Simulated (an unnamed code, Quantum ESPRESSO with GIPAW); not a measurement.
# NaPH3NO3: from the crystal structure to its NMR spectrum

What would the 1H NMR spectrum of NaPH3NO3 look like, and which site gives which line?

Method: DFT, PBEsol, plane-wave PAW (pslibrary 1.0.0 recipes), scalar-relativistic, GIPAW; a patched development version of the program, in Quantum ESPRESSO with GIPAW 8.0dev (patched build).

## 1. The starting structure

The structure is hexagonal, space group P6_3 (No. 173). The conventional cell has a = 5.806 Å, b = 5.806 Å, c = 6.141 Å, α = 90.00°, β = 90.00°, γ = 120.00°. P has 3 O at 1.53 Å and 1 N at 1.78 Å nearest. Nearest to Na lie 6 O at 2.44 to 2.48 Å. Nearest to O lie 1 P at 1.53 Å and 1 H at 1.70 Å and 2 Na at 2.44 to 2.48 Å. Nearest to N lie 3 H at 1.06 Å and 1 P at 1.78 Å. H has 1 N at 1.06 Å nearest. Farther neighbours and most contacts between anions are not listed.

The cell is a computed entry of the Materials Project; it need not be the form that is stable at ambient conditions.

This structure had its atoms relaxed beforehand (DFT, PBEsol, plane-wave PAW (pslibrary 1.0.0 recipes), Quantum ESPRESSO with GIPAW), starting from the database entry, since shieldings follow bond lengths closely.

## 2. Ground state

First the ground state. The response equations take the occupied wavefunctions as exact, so conv_thr is set much tighter than for an energy. No empty states are asked for: the response is solved without them. The mesh has a spacing of 0.42 Å⁻¹ at most. The PAW files were made with ld1.x from the pslibrary 1.0.0 recipes, with GIPAW reconstruction switched on.

The input, scf.in:

```
&control
  calculation = 'scf'
  prefix = 'x'
  outdir = './tmp/'
  pseudo_dir = './'
/
&system
  ibrav = 0
  nat = 18
  ntyp = 5
  ecutwfc = 75
  ecutrho = 450
  nbnd = 40
/
&electrons
  conv_thr = 1.0d-10
  mixing_beta = 0.7
  electron_maxstep = 100
/
ATOMIC_SPECIES
  P 30.974 P.pbesol-n-kjpaw_psl.1.0.0-gipaw.UPF
  Na 22.990 Na.pbesol-spn-kjpaw_psl.1.0.0-gipaw.UPF
  O 15.999 O.pbesol-n-kjpaw_psl.1.0.0-gipaw.UPF
  N 14.007 N.pbesol-n-kjpaw_psl.1.0.0-gipaw.UPF
  H 1.008 H.pbesol-kjpaw_psl.1.0.0-gipaw.UPF
CELL_PARAMETERS angstrom
  5.80625803 0.00000000 0.00000000
  -2.90312902 5.02836696 0.00000000
  0.00000000 0.00000000 6.14105200
ATOMIC_POSITIONS crystal
  P 0.66666667 0.33333333 0.81014724
  P 0.33333333 0.66666667 0.31014724
  Na 0.00000000 0.00000000 0.49694970
  Na 0.00000000 0.00000000 0.99694970
  O 0.75815625 0.62260921 0.75118665
  O 0.37739079 0.13554704 0.75118665
  O 0.86445296 0.24184375 0.75118665
  O 0.24184375 0.37739079 0.25118665
  O 0.62260921 0.86445296 0.25118665
  O 0.13554704 0.75815625 0.25118665
  N 0.66666667 0.33333333 0.10015331
  N 0.33333333 0.66666667 0.60015331
  H 0.64353081 0.15154100 0.16176659
  H 0.84845900 0.49198981 0.16176659
  H 0.50801019 0.35646919 0.16176659
  H 0.35646919 0.84845900 0.66176659
  H 0.15154100 0.50801019 0.66176659
  H 0.49198981 0.64353081 0.66176659
K_POINTS automatic
  3 3 3 0 0 0
```

On the command line:

```bash
> mpirun -np 4 pw.x -nk 4 -in scf.in > scf.out
```

The log of the run:

```text
[...]
as large as its charge; the limit is 4.5
     Functions over the limit replaced by smooth ones with the moment of the charge, as mend_augmentation asks: 2
     This moves results (see INPUT_PW). Waves and levels in the save fit builds from 8.0dev_s219 on
     using ibrav=0 with symmetry is DISCOURAGED, use correct ibrav instead

     bravais-lattice index     =            0
     lattice parameter (alat)  =      10.9722  a.u.
     unit-cell volume          =    1209.9368 (a.u.)^3
     number of atoms/cell      =           18
     number of atomic types    =            5
     number of electrons       =        80.00
     number of Kohn-Sham states=           40
     kinetic-energy cutoff     =      75.0000  Ry
     charge density cutoff     =     450.0000  Ry
     scf convergence threshold =      1.0E-10
     mixing beta               =       0.7000
     number of iterations used =            8  plain     mixing
     Exchange-correlation= SLA-PW-PSX-PSC
                           (   1   4  10   8   0   0   0)
[...]
P                 5.00    30.97400     P ( 1.00)
     Na                9.00    22.99000     Na( 1.00)
     O                 6.00    15.99900     O ( 1.00)
     N                 5.00    14.00700     N ( 1.00)
     H                 1.00     1.00800     H ( 1.00)

      6 Sym. Ops. (no inversion) found ( 3 have fractional translation)
[...]
number of k points=     6
[...]
Dense  grid:   194767 G-vectors     FFT dimensions: (  75,  75,  80)

     Smooth grid:   106209 G-vectors     FFT dimensions: (  64,  64,  64)

     Initial potential from superposition of free atoms

     starting charge      79.9867, renormalised to      80.0000
     Starting wfcs are   56 randomized atomic wfcs

     Self-consistent Calculation

     iteration #  1     ecut=    75.00 Ry     beta= 0.70
     Davidson diagonalization with overlap
     ethr =  1.00E-02,  avg # of iterations =  2.0

     total energy              =    -634.04493722 Ry
     estimated scf accuracy    <       3.54614629 Ry

     iteration #  2     ecut=    75.00 Ry     beta= 0.70
     Davidson diagonalization with overlap
     ethr =  4.43E-03,  avg # of iterations =  6.3

     total energy              =    -635.80063252 Ry
     estimated scf accuracy    <       2.99006637 Ry

     iteration #  3     ecut=    75.00 Ry     beta= 0.70
     Davidson diagonalization with overlap
     ethr =  3.74E-03,  avg # of iterations =  2.0

     total energy              =    -635.58179026 Ry
     estimated scf accuracy    <       0.65017797 Ry

[...]
total energy              =    -636.18619970 Ry
[...]
iteration # 33     ecut=    75.00 Ry     beta= 0.70
     Davidson diagonalization with overlap
     ethr =  1.57E-12,  avg # of iterations =  5.3

     total energy              =    -636.18619970 Ry
     estimated scf accuracy    <          5.5E-10 Ry

     iteration # 34     ecut=    75.00 Ry     beta= 0.70
     Davidson diagonalization with overlap
     ethr =  6.90E-13,  avg # of iterations =  6.2

     End of self-consistent calculation
     [one-electron energies left out]

!    total energy              =    -636.18619971 Ry
     total all-electron energy =     -3140.656030 Ry
     estimated scf accuracy    <          1.3E-11 Ry

     The total energy is the sum of the following terms:
     one-electron contribution =    -270.12446121 Ry
     hartree contribution      =     173.42886458 Ry
     xc contribution           =     -98.24067652 Ry
     ewald contribution        =    -260.83665738 Ry
     one-center paw contrib.   =    -180.41326917 Ry

     convergence has been achieved in  34 iterations
[...]
JOB DONE.
```

Elapsed: 1.9 min, on 4 MPI ranks of Arm Neoverse V2, shared host; peak memory 1.5 GiB; 7.7 min of CPU time.

It converged in 34 cycles to an estimated accuracy of 1e-11 Ry, on 6 irreducible k-points.

## 3. Magnetic response

The job finds the current that a weak uniform field induces (applied as a long wave, q_gipaw) and the field that this current makes at each nucleus. On atoms with p or d valence electrons much of the paramagnetic part arises close to the nucleus, where the PAW partial waves rebuild the true states. pawproj makes the reconstruction use the PAW data sets' own projectors.

The input, nmr.in:

```
&inputgipaw
  job = 'nmr'
  prefix = 'x'
  tmp_dir = './tmp/'
  restart_mode = 'from_scratch'
  verbosity = 'low'
  q_gipaw = 0.01
  spline_ps = .true.
  conv_threshold = 1.0d-11
  use_nmr_macroscopic_shape = .false.
  pawproj(1) = .true.
  pawproj(2) = .true.
  pawproj(3) = .true.
  pawproj(4) = .true.
  pawproj(5) = .true.
/
```

On the command line:

```bash
> mpirun -np 4 gipaw.x -in nmr.in > nmr.out
```

The log of the run:

```text
[banner, memory and clock lines left out]
[a note of our patched build left out]

     Parallelizing q-star over 1 images

     IMPORTANT: XC functional enforced from input :
     Exchange-correlation= PBESOL
                           (   1   4  10   8   0   0   0)
     Any further DFT definition will be discarded
     Please, verify this is what you really want

     In N.pbesol-n-kjpaw_psl.1.0.0-gipaw.UPF the largest augmentation function (projectors 1 and 4, L = 1) is 9.4 times
     as large as its charge; the limit is 4.5
     Functions over the limit replaced by smooth ones with the moment of the charge, as in the saved run: 2

[...]
projs nearly linearly dependent: l=0  n1,n2= 1, 2  s=  0.99970544
[...]
WARNING: some symmetry operations do not permute x, y and z, so the susceptibility and the shape term are
     wrong: all shieldings move alike (in wurtzite BN nosym gave 13 and 6 ppm more at 3 and 6 points an axis).
     Run pw.x with nosym, and raise the mesh until the susceptibility stays

     alpha_pv=     96.8294 eV

     spline_ps is .false., expect some extrapolation errors

     q-space interpolation up to    90.00 Rydberg

     GIPAW job: nmr
     NMR macroscopic correction: no
[...]
Computing the magnetic susceptibility     isolve=0    ethr=  0.1000E-10
     Starting from scratch
     k-point #    1 of     6      pool #  1    cpu time:       1.5
[...]
End of magnetic susceptibility calculation

     f-sum rule (1st term):
           -71.8963         -0.0004          0.0000
             0.0004        -71.8963          0.0000
             0.0000         -0.0000        -71.8463

     f-sum rule (2nd term):
            -2.1076          0.0002          0.0000
            -0.0002         -2.1076          0.0000
             0.0000          0.0000         -2.1534

     f-sum rule (should be   -73.9938):
           -74.0039         -0.0002          0.0000
             0.0002        -74.0039          0.0000
             0.0000         -0.0000        -73.9997

[... susceptibilities left out ...]
     Contributions to the NMR chemical shifts: -------------------------------

     Macroscopic shape contribution in ppm:                    0.00
             0.0000          0.0000          0.0000
             0.0000          0.0000          0.0000
             0.0000          0.0000          0.0000

     Core contribution in ppm:

     Atom  1  P   pos: (  0.500000  0.288675  0.856861)  core sigma:         907.87
     Atom  2  P   pos: ( -0.000000  0.577350  0.328031)  core sigma:         907.87
     Atom  3  Na  pos: (  0.000000  0.000000  0.525604)  core sigma:         376.66
     Atom  4  Na  pos: (  0.000000  0.000000  1.054435)  core sigma:         376.66
     Atom  5  O   pos: (  0.446852  0.539195  0.794501)  core sigma:         270.50
     Atom  6  O   pos: (  0.309617  0.117387  0.794501)  core sigma:         270.50
     Atom  7  O   pos: (  0.743531  0.209443  0.794501)  core sigma:         270.50
     Atom  8  O   pos: (  0.053148  0.326830  0.265670)  core sigma:         270.50
     Atom  9  O   pos: (  0.190383  0.748638  0.265670)  core sigma:         270.50
     Atom 10  O   pos: ( -0.243531  0.656583  0.265670)  core sigma:         270.50
     Atom 11  N   pos: (  0.500000  0.288675  0.105928)  core sigma:         235.22
     Atom 12  N   pos: ( -0.000000  0.577350  0.634759)  core sigma:         235.22
     Atom 13  H   pos: (  0.567760  0.131238  0.171094)  core sigma:           0.00
     Atom 14  H   pos: (  0.602464  0.426076  0.171094)  core sigma:           0.00
     Atom 15  H   pos: (  0.329776  0.308711  0.171094)  core sigma:           0.00
     Atom 16  H   pos: ( -0.067760  0.734787  0.699925)  core sigma:           0.00
     Atom 17  H   pos: ( -0.102464  0.439950  0.699925)  core sigma:           0.00
     Atom 18  H   pos: (  0.170224  0.557314  0.699925)  core sigma:           0.00

     Bare contribution in ppm:

     Atom  1  P   pos: (  0.500000  0.288675  0.856861)  bare sigma:         -41.31
[...]
Atom  2  P   pos: ( -0.000000  0.577350  0.328031)  bare sigma:         -41.31
[...]
Atom  3  Na  pos: (  0.000000  0.000000  0.525604)  bare sigma:         126.23
[...]
Atom  4  Na  pos: (  0.000000  0.000000  1.054435)  bare sigma:         126.23
[...]
Atom  5  O   pos: (  0.446852  0.539195  0.794501)  bare sigma:          36.73
[...]
Atom  6  O   pos: (  0.309617  0.117387  0.794501)  bare sigma:          36.73
[...]
Atom  7  O   pos: (  0.743531  0.209443  0.794501)  bare sigma:          36.73
[...]
Atom  8  O   pos: (  0.053148  0.326830  0.265670)  bare sigma:          36.73
[...]
Atom  9  O   pos: (  0.190383  0.748638  0.265670)  bare sigma:          36.73
[...]
Atom 10  O   pos: ( -0.243531  0.656583  0.265670)  bare sigma:          36.73
[...]
Atom 11  N   pos: (  0.500000  0.288675  0.105928)  bare sigma:          19.63
[...]
Atom 12  N   pos: ( -0.000000  0.577350  0.634759)  bare sigma:          19.63
[...]
Atom  9  O   pos: (  0.190383  0.748638  0.265670)  para_oo sigma:          -3.57
[...]
Atom 10  O   pos: ( -0.243531  0.656583  0.265670)  para_oo sigma:          -3.57
[...]
Atom 11  N   pos: (  0.500000  0.288675  0.105928)  para_oo sigma:          -0.60
[...]
Atom 12  N   pos: ( -0.000000  0.577350  0.634759)  para_oo sigma:          -0.60
[...]
Atom 13  H   pos: (  0.567760  0.131238  0.171094)  para_oo sigma:           0.00
[...]
Atom 14  H   pos: (  0.602464  0.426076  0.171094)  para_oo sigma:           0.00
[...]
Atom 15  H   pos: (  0.329776  0.308711  0.171094)  para_oo sigma:           0.00
[...]
Atom 16  H   pos: ( -0.067760  0.734787  0.699925)  para_oo sigma:           0.00
[...]
Atom 17  H   pos: ( -0.102464  0.439950  0.699925)  para_oo sigma:           0.00
[...]
Atom 18  H   pos: (  0.170224  0.557314  0.699925)  para_oo sigma:           0.00
[...]
Paramagnetic US L_R Q_R contribution in ppm:

     Atom  1  P   pos: (  0.500000  0.288675  0.856861)  para_lq sigma:          26.61
[...]
Atom  2  P   pos: ( -0.000000  0.577350  0.328031)  para_lq sigma:          26.61
[...]
Atom  3  Na  pos: (  0.000000  0.000000  0.525604)  para_lq sigma:        -659.79
[...]
Atom  4  Na  pos: (  0.000000  0.000000  1.054435)  para_lq sigma:        -659.79
[...]
Atom  5  O   pos: (  0.446852  0.539195  0.794501)  para_lq sigma:        -208.21
[...]
Atom  6  O   pos: (  0.309617  0.117387  0.794501)  para_lq sigma:        -208.21
[...]
Atom  7  O   pos: (  0.743531  0.209443  0.794501)  para_lq sigma:        -208.21
[...]
Atom  8  O   pos: (  0.053148  0.326830  0.265670)  para_lq sigma:        -208.21
[...]
Atom  9  O   pos: (  0.190383  0.748638  0.265670)  para_lq sigma:        -208.21
[...]
Atom 10  O   pos: ( -0.243531  0.656583  0.265670)  para_lq sigma:        -208.21
[...]
Atom 11  N   pos: (  0.500000  0.288675  0.105928)  para_lq sigma:         -50.14
[...]
Atom 12  N   pos: ( -0.000000  0.577350  0.634759)  para_lq sigma:         -50.14
[...]
Atom 13  H   pos: (  0.567760  0.131238  0.171094)  para_lq sigma:           0.00
[...]
Atom 14  H   pos: (  0.602464  0.426076  0.171094)  para_lq sigma:           0.00
[...]
Atom 15  H   pos: (  0.329776  0.308711  0.171094)  para_lq sigma:           0.00
[...]
Atom 16  H   pos: ( -0.067760  0.734787  0.699925)  para_lq sigma:           0.00
[...]
Atom 17  H   pos: ( -0.102464  0.439950  0.699925)  para_lq sigma:           0.00
[...]
Atom 18  H   pos: (  0.170224  0.557314  0.699925)  para_lq sigma:           0.00
[...]
Total NMR chemical shifts in ppm: ---------------------------------------
     (adopting the Simpson convention for anisotropy and asymmetry)-----------

     Atom  1  P   pos: (  0.500000  0.288675  0.856861)  Total sigma:         272.70
           327.2901         -1.5279         -0.0000
             1.5279        327.2901          0.0000
            -0.0000          0.0000        163.5170

     P       1    anisotropy:   -163.77    eta:    0.0000
[...]
Atom  2  P   pos: ( -0.000000  0.577350  0.328031)  Total sigma:         272.70
[... its tensor is left out ...]
     Atom  3  Na  pos: (  0.000000  0.000000  0.525604)  Total sigma:         549.38
           547.8841         -1.2581          0.0000
             1.2581        547.8841          0.0000
             0.0000          0.0000        552.3612

     Na      3    anisotropy:      4.48    eta:    0.0000
[...]
Atom  4  Na  pos: (  0.000000  0.000000  1.054435)  Total sigma:         549.38
[... its tensor is left out ...]
     Atom  5  O   pos: (  0.446852  0.539195  0.794501)  Total sigma:         130.24
           116.3178        -18.9531         12.1393
           -20.0801        159.2018        -20.9115
            11.2812        -15.0968        115.2015

     O       5    anisotropy:     66.04    eta:    0.1907
[...]
Atom  6  O   pos: (  0.309617  0.117387  0.794501)  Total sigma:         130.24
[... its tensor is left out ...]
     Atom  7  O   pos: (  0.743531  0.209443  0.794501)  Total sigma:         130.24
[... its tensor is left out ...]
     Atom  8  O   pos: (  0.053148  0.326830  0.265670)  Total sigma:         130.24
[... its tensor is left out ...]
     Atom  9  O   pos: (  0.190383  0.748638  0.265670)  Total sigma:         130.24
[... its tensor is left out ...]
     Atom 10  O   pos: ( -0.243531  0.656583  0.265670)  Total sigma:         130.24
[... its tensor is left out ...]
     Atom 11  N   pos: (  0.500000  0.288675  0.105928)  Total sigma:         151.69
           136.1366          0.2457          0.0000
            -0.2457        136.1366         -0.0000
            -0.0000          0.0000        182.7894

     N      11    anisotropy:     46.65    eta:    0.0000
[...]
Atom 12  N   pos: ( -0.000000  0.577350  0.634759)  Total sigma:         151.69
[... its tensor is left out ...]
     Atom 13  H   pos: (  0.567760  0.131238  0.171094)  Total sigma:          12.17
             6.8250         -7.3840          3.1290
            -7.5282         22.4390         -8.6182
             3.5972         -9.4441          7.2531

     H      13    anisotropy:     26.12    eta:    0.0493
[...]
Atom 14  H   pos: (  0.602464  0.426076  0.171094)  Total sigma:          12.17
[... its tensor is left out ...]
     Atom 15  H   pos: (  0.329776  0.308711  0.171094)  Total sigma:          12.17
[... its tensor is left out ...]
     Atom 16  H   pos: ( -0.067760  0.734787  0.699925)  Total sigma:          12.17
[... its tensor is left out ...]
     Atom 17  H   pos: ( -0.102464  0.439950  0.699925)  Total sigma:          12.17
[... its tensor is left out ...]
     Atom 18  H   pos: (  0.170224  0.557314  0.699925)  Total sigma:          12.17
[... its tensor is left out ...]
```

Elapsed: 8.8 min, on 4 MPI ranks; peak memory 0.91 GiB; 35 min of CPU time.

The f-sum rule is met to 0.010 of 74.0 (0.01 %). Converged shieldings require that this miss be small, but a small miss does not prove them. gipaw.x warns that with these symmetry operations the susceptibility and the shape term are unreliable; the other terms are not touched. This build smooths some augmentation functions of the files as it reads them, which, it says, moves results; by how much was not measured here.

From the symmetric part of each tensor, with principal values σ11 ≤ σ22 ≤ σ33: σ_iso is their mean, the span is σ33 − σ11 and the skew 3(σ_iso − σ22)/span. (gipaw.x prints an anisotropy in another convention.)

```tsv
site	atom no.	atoms in cell	σ_iso (ppm)	span (ppm)	skew
P	1	2	272.7	163.8	-1.00
Na	3	2	549.4	4.5	1.00
O	5	6	130.2	70.2	0.76
N	11	2	151.7	46.7	1.00
H	13	6	12.17	26.55	0.94
```

The macroscopic shape term is switched off. For a spherical sample the valence susceptibility of this run would add about 7 ppm to every site, a rough estimate, since the susceptibility converges slowly and lacks part of the PAW terms, above all in hexagonal and trigonal cells. Differences within the crystal don't depend on it, but shieldings of different compounds can't be compared to better than a few ppm without it.

An axis of order three or more runs through P, Na and N, so two principal values coincide and the skew is ±1. In this run the largest span is that of P (site symmetry 3), with principal values 163.5, 327.3 and 327.3 ppm. On H the most shielded direction lies along its short bond to N.

How the isotropic values are made up (ppm). The core part is that of the free atom's core; bare is the current of the smooth valence states; the last two are what the PAW spheres add to the diamagnetic and the paramagnetic current:

```tsv
site	core	bare	reconstruction, dia	reconstruction, para
P	907.9	-41.3	-2.1	-591.8
Na	376.7	126.2	108.2	-61.7
O	270.5	36.7	17.6	-194.6
N	235.2	19.6	7.4	-110.5
H	0.0	11.2	0.9	0.0
```

(Continued in part 2 of 2.)

[Banner, clock, file and message-heading lines were taken out of the pw.x and gipaw.x logs.]

[Logs are printed without paths, hosts, clocks, repeated set-up lines and the standing remarks that a program may print on its own settings, such as how far it seeks lower states.]

[Hosts, paths, dates, database ids (printed as entryN), source tags and the programs' standing remarks are cut or masked in the printed files.]

[Where no reference line passes its bar on scatter, no shift is given, so a measured shift of this compound may stand uncompared.]
